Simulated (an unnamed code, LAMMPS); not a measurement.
## Glassy 85GeO2-7MgO-7K2O (mol %) (79 atoms): cheaper and dearer calculations compared

One fixed geometry of glassy 85GeO2-7MgO-7K2O (mol %) (79 atoms) is solved on a ladder of settings. A setting counts as converged where the r.m.s. difference of forces stays under 1 % of the r.m.s. force.

Calculated with the unnamed code; Kohn-Sham DFT, PBE, PAW (set soft_2), plane waves.

## Step 1: Set-up

The cell holds 79 atoms: 23 Ge, 2 Mg, 4 K and 50 O. Its edges and angles: a = 10.840 Å, b = 10.840 Å, c = 10.840 Å, α = 90.0°, β = 90.0°, γ = 90.0°. 79 atoms (23 Ge, 2 Mg, 4 K, 50 O) placed at random at 3.57 g/cm³, melted at 4000 K for 10 ps at fixed volume with the Morse and Coulomb pair potential with partial charges (Pedone, Malavasi, Menziani, Cormack and Segre, J. Phys. Chem. B 110, 11780 (2006)). Quenched from 4000 K to 300 K at 20 K/ps and fixed volume, held 10 ps at zero pressure.

Limits known from the start: The quench rate of 20 K/ps is many orders above laboratory rates, so the cell is likely richer in defects and strain than a real sample. The starting topology of bonds comes from the classical model, and needn't be the one that DFT or experiment would give. Only the Γ point is sampled in the main run, in a cell whose shortest periodic width is 11 Å.

## Step 2: The classical run that made the cell

A classical potential supplies the starting structure, since it reaches far longer times than DFT.

This step: classical MD, Morse and Coulomb pair potential with partial charges (Pedone, Malavasi, Menziani, Cormack and Segre, J. Phys. Chem. B 110, 11780 (2006)) (LAMMPS 22 Jul 2025 - Update 4).

File in.lmp:

```
# melt-quench of Ge23Mg2K4O50
units metal
atom_style charge
boundary p p p
region box block 0 10.7562 0 10.7562 0 10.7562
create_box 4 box
mass 1 72.6300   # Ge
mass 2 24.3050   # Mg
mass 3 39.0983   # K
mass 4 15.9990   # O
create_atoms 1 random 23 776261 NULL overlap 1.5 maxtry 2000
create_atoms 2 random 2 776268 NULL overlap 1.5 maxtry 2000
create_atoms 3 random 4 776275 NULL overlap 1.5 maxtry 2000
create_atoms 4 random 50 776282 NULL overlap 1.5 maxtry 2000
pair_style hybrid/overlay pedone 5.5 coul/long 8.0
pair_coeff * * coul/long
pair_coeff 1 4 pedone 0.158118 2.294230 2.261313 5   # Ge-O
pair_coeff 2 4 pedone 0.038908 2.281000 2.586153 5   # Mg-O
pair_coeff 3 4 pedone 0.011612 2.062605 3.305308 5   # K-O
pair_coeff 4 4 pedone 0.042395 1.379316 3.618701 22   # O-O
set type 1 charge 2.4
set type 2 charge 1.2
set type 3 charge 0.6
set type 4 charge -1.2
kspace_style pppm 1.0e-4
neigh_modify delay 0 every 1 check yes
thermo_style custom step time temp pe press density
thermo_modify norm yes
timestep 0.002
thermo 100
min_style cg
minimize 1e-4 1e-4 200 2000
reset_timestep 0
velocity all create 4000 776262 mom yes dist gaussian
# [... 11 lines left out ...]
fix md all nvt temp 4000 300 0.2
run 92500 post no
unfix md
thermo 1666
fix md all npt temp 300 300 0.2 iso 0 0 2
run 5000 post no
unfix md
write_dump all custom glass.dump id type xs ys zs modify sort id
```

Run with:

```bash
$ lmp -in in.lmp -log none -nocite
```

Numbers of over 12 decimals in the logs are rounded to 6 here.

The log of the run:

```text
LAMMPS (22 Jul 2025 - Update 4)
Created orthogonal box = (0 0 0) to (10.7562 10.7562 10.7562)
Created 23 atoms
Created 2 atoms
Created 4 atoms
Created 50 atoms
PPPM initialization ...
  G vector (1/distance) = 0.38364952
  grid = 12 12 12
  estimated relative force accuracy = 5.3993298e-05
   Step          Time           Temp          PotEng         Press         Density
         0   0              0             -1.6487711      550417.2       3.5699998
        82   0.164          0             -14.909041     -13470.186      3.5699998
Minimization stats:
  Stopping criterion = energy tolerance
[... 17 lines left out ...]
[... 1 line left out ...]
   Step          Time           Temp          PotEng         Press         Density
[... 12 lines left out ...]
   Step          Time           Temp          PotEng         Press         Density
[... 1 line left out ...]
     99960   199.92         297.03107     -15.078844     -488.5079       3.5303866
    101626   203.252        225.21556     -15.081621     -2235.3638      3.4951607
    103292   206.584        291.59244     -15.075802      3653.748       3.4884672
    103500   207            271.53387     -15.084532     -5114.9728      3.4879939
```

## Step 3: Plane-wave single point

This run is the reference for what follows, at a cutoff of 420 eV.

File input.yaml:

```yaml
crystal:
  lattice:
    - [10.83984, 0.0, 0.0]
    - [0.0, 10.83984, 0.0]
    - [0.0, 0.0, 10.83984]
  atoms:
    - { symbol: Ge, position: [0.45206, 0.11184, 0.68042] }
    - { symbol: Ge, position: [0.4625, 0.22207, 0.38622] }
    - { symbol: Ge, position: [0.80931, 0.26251, 0.10243] }
    - { symbol: Ge, position: [0.15418, 0.02399, 0.67973] }
    - { symbol: Ge, position: [0.66883, 0.94962, 0.80933] }
    - { symbol: Ge, position: [0.2332, 0.40146, 0.70677] }
    - { symbol: Ge, position: [0.20465, 0.06729, 0.1058] }
    - { symbol: Ge, position: [0.31578, 0.66429, 0.02189] }
    - { symbol: Ge, position: [0.47035, 0.97479, 0.22302] }
    - { symbol: Ge, position: [0.97769, 0.51045, 0.10415] }
    - { symbol: Ge, position: [0.53139, 0.40129, 0.73962] }
    - { symbol: Ge, position: [0.2444, 0.35428, 0.00728] }
    - { symbol: Ge, position: [0.09555, 0.94312, 0.38642] }
    - { symbol: Ge, position: [0.16394, 0.3137, 0.41984] }
    - { symbol: Ge, position: [0.89525, 0.15362, 0.36922] }
    - { symbol: Ge, position: [0.83426, 0.69221, 0.88755] }
    - { symbol: Ge, position: [0.98222, 0.56745, 0.63894] }
    - { symbol: Ge, position: [0.3038, 0.74895, 0.3312] }
    - { symbol: Ge, position: [0.09779, 0.84847, 0.90121] }
    - { symbol: Ge, position: [0.90788, 0.1657, 0.81919] }
    - { symbol: Ge, position: [0.79704, 0.33508, 0.59699] }
    - { symbol: Ge, position: [0.53859, 0.39719, 0.04153] }
    - { symbol: Ge, position: [0.59273, 0.8004, 0.03329] }
    - { symbol: Mg, position: [0.06846, 0.61757, 0.37588] }
    - { symbol: Mg, position: [0.44025, 0.50664, 0.30187] }
    - { symbol: K, position: [0.86331, 0.88255, 0.15285] }
    - { symbol: K, position: [0.7409, 0.54688, 0.2942] }
    - { symbol: K, position: [0.83632, 0.8502, 0.58281] }
    - { symbol: K, position: [0.30428, 0.7046, 0.66213] }
    - { symbol: O, position: [0.49444, 0.24476, 0.75828] }
    - { symbol: O, position: [0.30262, 0.06842, 0.71289] }
    - { symbol: O, position: [0.03111, 0.09685, 0.74537] }
    - { symbol: O, position: [0.03443, 0.23563, 0.38556] }
    - { symbol: O, position: [0.12521, 0.97861, 0.99158] }
    - { symbol: O, position: [0.30267, 0.2388, 0.36059] }
    - { symbol: O, position: [0.12383, 0.45303, 0.07764] }
    - { symbol: O, position: [0.45151, 0.74296, 0.98565] }
    - { symbol: O, position: [0.5652, 0.86571, 0.1781] }
    - { symbol: O, position: [0.66364, 0.30727, 0.07361] }
    - { symbol: O, position: [0.12006, 0.51815, 0.6917] }
    - { symbol: O, position: [0.37485, 0.883, 0.32166] }
    - { symbol: O, position: [0.54891, 0.99071, 0.71086] }
    - { symbol: O, position: [0.88327, 0.39242, 0.14956] }
    - { symbol: O, position: [0.83076, 0.15752, 0.22158] }
    - { symbol: O, position: [0.98321, 0.62341, 0.21567] }
    - { symbol: O, position: [0.18703, 0.21245, 0.06275] }
    - { symbol: O, position: [0.81013, 0.22745, 0.47842] }
    - { symbol: O, position: [0.13942, 0.00945, 0.24722] }
    - { symbol: O, position: [0.62116, 0.94012, 0.95877] }
    - { symbol: O, position: [0.40124, 0.31784, 0.06754] }
    - { symbol: O, position: [0.16684, 0.46178, 0.38069] }
    - { symbol: O, position: [0.53707, 0.51974, 0.14513] }
    - { symbol: O, position: [0.35516, 0.01869, 0.11225] }
    - { symbol: O, position: [0.32591, 0.51793, 0.97842] }
    - { symbol: O, position: [0.38358, 0.45547, 0.69844] }
    - { symbol: O, position: [0.29273, 0.68698, 0.18471] }
    - { symbol: O, position: [0.896, 0.45611, 0.55711] }
    - { symbol: O, position: [0.88172, 0.63084, 0.74839] }
    - { symbol: O, position: [0.00664, 0.67812, 0.52932] }
    - { symbol: O, position: [0.1889, 0.30819, 0.58009] }
    - { symbol: O, position: [0.65652, 0.38474, 0.64613] }
    - { symbol: O, position: [0.13516, 0.88003, 0.75185] }
    - { symbol: O, position: [0.71275, 0.79664, 0.79202] }
    - { symbol: O, position: [0.87878, 0.18985, 0.97606] }
    - { symbol: O, position: [0.22, 0.33167, 0.84957] }
    - { symbol: O, position: [0.5115, 0.09803, 0.30002] }
    - { symbol: O, position: [0.94848, 0.81306, 0.90467] }
    - { symbol: O, position: [0.15366, 0.00635, 0.52203] }
    - { symbol: O, position: [0.52882, 0.36113, 0.36014] }
    - { symbol: O, position: [0.72373, 0.71246, 0.01449] }
    - { symbol: O, position: [0.15656, 0.79899, 0.36719] }
    - { symbol: O, position: [0.93801, 0.99768, 0.38383] }
    - { symbol: O, position: [0.78588, 0.0548, 0.78922] }
    - { symbol: O, position: [0.4664, 0.16581, 0.53332] }
    - { symbol: O, position: [0.86737, 0.28391, 0.7301] }
    - { symbol: O, position: [0.91323, 0.56664, 0.97058] }
    - { symbol: O, position: [0.19331, 0.73808, 0.94951] }
    - { symbol: O, position: [0.37518, 0.64042, 0.42011] }
    - { symbol: O, position: [0.56327, 0.44292, 0.89096] }
kpoints:
  mp_grid: { grid: [1, 1, 1] }
hamiltonian:
  xc: pbe
scf:
  occupations: { method: fermi_dirac, width: 0.05 }
output:
  forces: true
  stress: true
  populations: true
  dos:
    method: { smearing: { sigma: 0.15 } }
    de: 0.1
    projected: { site_lists: { Ge: [Ge], K: [K], Mg: [Mg], O: [O] } }
  eigenvalues: true
  write_density: true
  write_potential: true
  volumetric_format: npy
  elf: true
```

Run with:

```bash
$ dft run input.yaml --threads 4 --pin off --max-ram 8192MiB --backend cpu --events-out ev --progress --plain --runs-dir out
```

The log of the run:

```text
Engine: dft, aarch64-unknown-linux-gnu
Pseudopotentials: kind: paw
Pseudopotential: Ge, paw, valence charge 14, recommended cutoff 420 eV (normal), Ge.paw
Pseudopotential: Mg, paw, valence charge 10, recommended cutoff 420 eV (normal), Mg.paw
Pseudopotential: K, paw, valence charge 9, recommended cutoff 420 eV (normal), K.paw
Pseudopotential: O, paw, valence charge 6, recommended cutoff 420 eV (normal), O.paw
[... 5 lines on functional and potentials left out ...]
Crystal: 79 atoms, lattice volume = 1273.704 Å³
Basis set: ecut = 420 eV, 24885 PW (Γ), exchange–correlation on 150×150×150 points (8 copies of the dense FFT grid, shifted against one another)
Bands: 418, of which v1, the nominal top of the filled ones, is band 339 counted from 1 (338 counted from 0)
Symmetry: 1 space group operations
Space group: P1 (ITA 1), of the structure as read, at distance tolerance 1.1e-4 Å
k-points: 1
[... 9 lines on functional and potentials left out ...]
Initial density: superposition of atomic densities (neutral atoms: chi_scale 0, normalization atom), corrected by the library's trained network
Initial wavefunctions: pseudopotential atomic-orbital guess
Functional: x = pbe(κ = 0.804, μ = 0.219515), c = pbe(β = 0.066725)
SCF iter   1: F=—  HF=-137150.173691 eV  |F-HF|=—  |Δ(HF+E_count)|=         —  Δρ=2.97e-3  dr2=1.75e-1  ethr=1.77e-3  ⟨swp⟩=6.0  Hψ=1771  notcnv=0  defer=35
preconditioner: auto → Resta (q_TF=auto, 2.456 Å⁻¹)  ε∞=2.7  [insulator: Δε(μ)=1.532 eV  Ē_g=20.521 eV  σ=0.050 eV  W_gap=1.00  n_scr=304 (ndim 8)  ℏωp=26.8 eV  f_vac=0.259  D(μ)=0.00/eV (n_scr^D=0)  ε∞_Penn≈2.7]
SCF iter   2: F=—  HF=-137150.148133 eV  |F-HF|=—  |Δ(HF+E_count)|=   2.56e-2  Δρ=1.64e-3  dr2=3.41e-2  ethr=2.58e-5  ⟨swp⟩=2.0  Hψ=817  notcnv=0  defer=74
SCF iter   3: F=—  HF=-137150.145210 eV  |F-HF|=—  |Δ(HF+E_count)|=   2.92e-3  Δρ=6.85e-4  dr2=9.56e-3  ethr=5.03e-6  ⟨swp⟩=2.0  Hψ=519  notcnv=0  defer=74
SCF iter   4: F=—  HF=-137150.144213 eV  |F-HF|=—  |Δ(HF+E_count)|=   9.97e-4  Δρ=2.39e-4  dr2=8.24e-4  ethr=1.41e-6  ⟨swp⟩=2.0  Hψ=519  notcnv=0  defer=74
SCF iter   5: F=—  HF=-137150.144276 eV  |F-HF|=—  |Δ(HF+E_count)|=   6.34e-5  Δρ=1.55e-4  dr2=2.81e-4  ethr=1.22e-7  ⟨swp⟩=2.0  Hψ=541  notcnv=0  defer=74
SCF iter   6: F=—  HF=-137150.144275 eV  |F-HF|=—  |Δ(HF+E_count)|=   1.13e-6  Δρ=3.94e-5  dr2=1.95e-5  ethr=4.15e-8  ⟨swp⟩=2.0  Hψ=539  notcnv=0  defer=74
SCF iter   7: F=—  HF=-137150.142407 eV  |F-HF|=—  |Δ(HF+E_count)|=   1.87e-3  Δρ=2.16e-5  dr2=5.50e-6  ethr=2.87e-9  ⟨swp⟩=2.0  Hψ=752  notcnv=0  defer=74
SCF iter   8: F=—  HF=-137150.142409 eV  |F-HF|=—  |Δ(HF+E_count)|=   1.31e-6  Δρ=6.84e-6  dr2=5.64e-7  ethr=8.11e-10  ⟨swp⟩=2.0  Hψ=671  notcnv=0  defer=74
SCF iter   9: F=-137150.142409 eV  HF=-137150.142409 eV  |F-HF|=1.56e-8  |Δ(HF+E_count)|=   2.11e-7  Δρ=2.64e-6  dr2=8.96e-8  ethr=1.47e-11  ⟨swp⟩=19.0  Hψ=3936  notcnv=0
SCF 1 converged in 9 iterations: F = -137150.142409 eV  dr2 = 8.96e-8
  greatest PAW one-centre occupation: 1.000 electrons in one spin orbital (limit 2), on the Mg atom at site 23 (counted from 0), in its partial waves of l = 0
WARN: The input density's exchange-correlation potential varies sharply where the density is thin. Do not read a vacuum level from v_tot or v_xc, or from such a field of the output density. On a cell that repeats whose density bears no net charge and no dipole along the vacuum's axis use v_es (v_loc + v_h of the components); [...]
SCF converged after 9 iterations
Free energy (F): -137150.142409 eV
Harris-Foulkes:  -137150.142409 eV  (|F-HF|=1.56e-8)
Internal energy: -137150.142398 eV  (E = F + TS)
E sigma→0 (E₀):  -137150.142404 eV
Entropy (-TS):   -0.000011 eV (-0.000 meV/atom)
Fermi energy:    4.630322 eV
--- Per-component energies (eV) ---
  E_band       = -7190.806577
  E_kinetic    = 12545.164076
  E_local      = -108503.301678  (includes V_loc(G=0)·N_el)
  E_nonlocal   = 12469.826764
  E_hartree    = 46313.870167
  E_xc         = -5990.452108
  E_vxc        = -6888.093769  (∫ρ·V_xc dr)
  E_paw        = -58259.932377  (= ΣΔE_a)
  E_vpaw       = -9442.271764  (= ΣTr[D̂ρ^β])
  E_aug_tail   = 0.133097  (compensation charges beyond the density's cutoff)
  E_ewald      = -35725.450340
  E_smearing   = -0.000011  (= −TS)
  E_closure    = -0.000000  (closes the sum)
  Σ components = -137150.142409   (vs F -137150.142409, Δ=0.00e0)
--- Forces (eV/Å), atoms counted from 1 ---
  atom   1  Ge     0.00379107     1.85597634    -0.26924653
  atom   2  Ge    -1.95883619     1.31957409     0.07522358
  atom   3  Ge     0.56769751     0.22967444    -1.15127851
  atom   4  Ge     0.76134959    -0.13441468     0.77288309
  atom   5  Ge     0.59954722    -0.20757587     0.26336913
  atom   6  Ge    -1.29203893    -1.30031563    -0.45129888
  atom   7  Ge     0.02232918    -2.59480711     0.60824183
  atom   8  Ge    -0.17438149     0.59303673     2.12753924
  atom   9  Ge    -5.96259759     0.08880688    -0.54233274
  atom  10  Ge     1.90007626     1.18867288    -0.78661549
  atom  11  Ge    -1.65778143    -2.20883048     2.04944497
  atom  12  Ge     1.11341766     2.81346214     1.29075205
  atom  13  Ge     0.81381886     2.89491582    -0.98244406
  atom  14  Ge     3.37030706    -0.12849794     0.09949889
[...]
atom  78  O      0.42923211    -0.73285001     0.45146155
  atom  79  O      1.07697102     1.30387388    -1.97877735
  max |Σ_I F_I| component: 6.56e-5 eV/Å
--- Stress (GPa, compression-positive) ---
        5.120922       0.864947      -0.403301
        0.864947       7.562160      -0.771810
       -0.403301      -0.771809       5.810812
  P = ⅓ Tr σ = 6.1646 GPa (61.646 kbar)
--- Band table (eV) ---
  k-point 0: bands = ["-69.8444", "-69.3923", "-36.7169", "-36.5758", [... 402 levels ...], "12.5238", "12.5535", "12.5865", "12.6173", "12.6589", "12.7423", "12.8211", "12.8823", "12.9005", "12.9629", "12.9851", "13.0238"]
--- Löwdin populations: 79 sites ---
  site symbol       q [e]
     0     Ge     12.3505
     1     Ge     12.4017
     2     Ge     12.3412
[...]
78      O      6.7557
  spilling = 0.005286 (of n_electrons = 678.000000)
```

It took 29 s on 4 threads of Arm Neoverse V1, shared host; peak memory 1.8 GiB.

In the SCF lines HF is the Harris–Foulkes energy and dr2 the Hartree energy of the density residual, in eV; the loop may stop once dr2 is under the threshold and the program's other checks hold. Hψ counts applications of the Hamiltonian.

The program notes that the exchange-correlation potential is rough where the density is thin.

Numbers from this run:

```
free energy                                      : -137150.1424 eV
free energy per atom                             : -1736.0778 eV/atom
SCF cycles                                       : 9
pressure                                         : 6.165 GPa
r.m.s. force component                           : 1.269 eV/Å
longest force                                    : 5.988 eV/Å
Fermi energy                                     : 4.63 eV
gap (highest filled to lowest empty level) : 1.244 eV
spilling of the projection                       : 0.005286
```

The r.m.s. force component of 1.3 eV/Å and the pressure of 6.2 GPa set the scale for the differences below.

(Continued in part 2 of 4.)

[Logs are printed without paths, hosts, clocks, repeated set-up lines and the standing remarks that a program may print on its own settings, such as how far it seeks lower states.]

[Hosts, paths, dates, database ids (printed as entryN), source tags and the programs' standing remarks are cut or masked in the printed files.]
